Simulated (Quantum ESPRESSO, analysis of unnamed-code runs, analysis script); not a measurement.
Records of electronic-structure calculations.

**AlH3 (R-3c):H_i, transition levels from a 64-atom cell (Quantum ESPRESSO)**

The cell holds 65 atoms: 16 Al and 49 H. Its edges and angles: a = 9.315 Å, b = 9.315 Å, c = 9.315 Å, α = 55.6°, β = 55.6°, γ = 55.6°. It derives from AlH3 (space group R-3c). Nearest the centre at fractional (0.460, 0.107, 0.255): H65 at 1.04 Å, H5 at 1.48 Å, H4 at 1.49 Å, H54 at 1.57 Å, H7 at 1.61 Å, Al1 at 1.68 Å, Al42 at 2.29 Å, H40 at 2.38 Å.

* method: Quantum ESPRESSO plane-wave DFT, PBEsol, GBRV 1.5 PBEsol potentials; relaxation of all atoms of a defect supercell (and 4 further levels or steps)
* program: Quantum ESPRESSO 7.5 and analysis script
* settings of one run: k points one point (1/4, 1/4, 1/4), cutoff 544.228 eV, 53 bands, potential files H: h_pbesol_v1.4.uspp.F.UPF, Al: al_pbesol_v1.uspp.F.UPF, valence H: 1.0, Al: 3.0 e, potential kinds H: us, Al: us, pp set GBRV 1.5 PBEsol, ecut scale 0.9, twin task dl-e707875608c18606, cell from relaxed with Quantum ESPRESSO at this level in an earlier run
* cost: 9 runs, 24 min in all on 4 MPI ranks of Arm Neoverse V1, shared host (the runs of this entry)
* notes: The program’s warnings: negative rho and the system is metallic, specify occupations. Of the steps between neighbouring charges, (+1/0) (3.02 eV) and (0/−1) (2.33 eV) lie outside the gap. Where such a step puts a carrier into a host band, it costs more at these k-points than at the band edge (no band-filling term is applied), and its value means little; where the carrier stays bound, the too small gap or a large relaxation puts the step outside. Limits: periodic copies of the defect are only 8.7 Å apart; PBEsol makes the gap too small and tends to spread out bound carriers; force components of up to 0.16 eV/Å remain in a run at the final settings.
* gap of the host: 2.31 eV
* formation energy at charge plus 1, Fermi level at the valence top, the exchanged atoms from their elements: -1.06 eV

With Quantum ESPRESSO, H_i has no stable level inside the gap between charges −1 and +1 (the lowest state changes at (+1/−1) 2.68 eV), in a gap of 2.31 eV. The largest correction, 0.203 eV at charge +1, is 0.206 eV from the point charge and -0.003 eV from the shift.

[Hosts, paths, dates, database ids (printed as entryN), source tags and the programs' standing remarks are cut or masked in the printed files.]
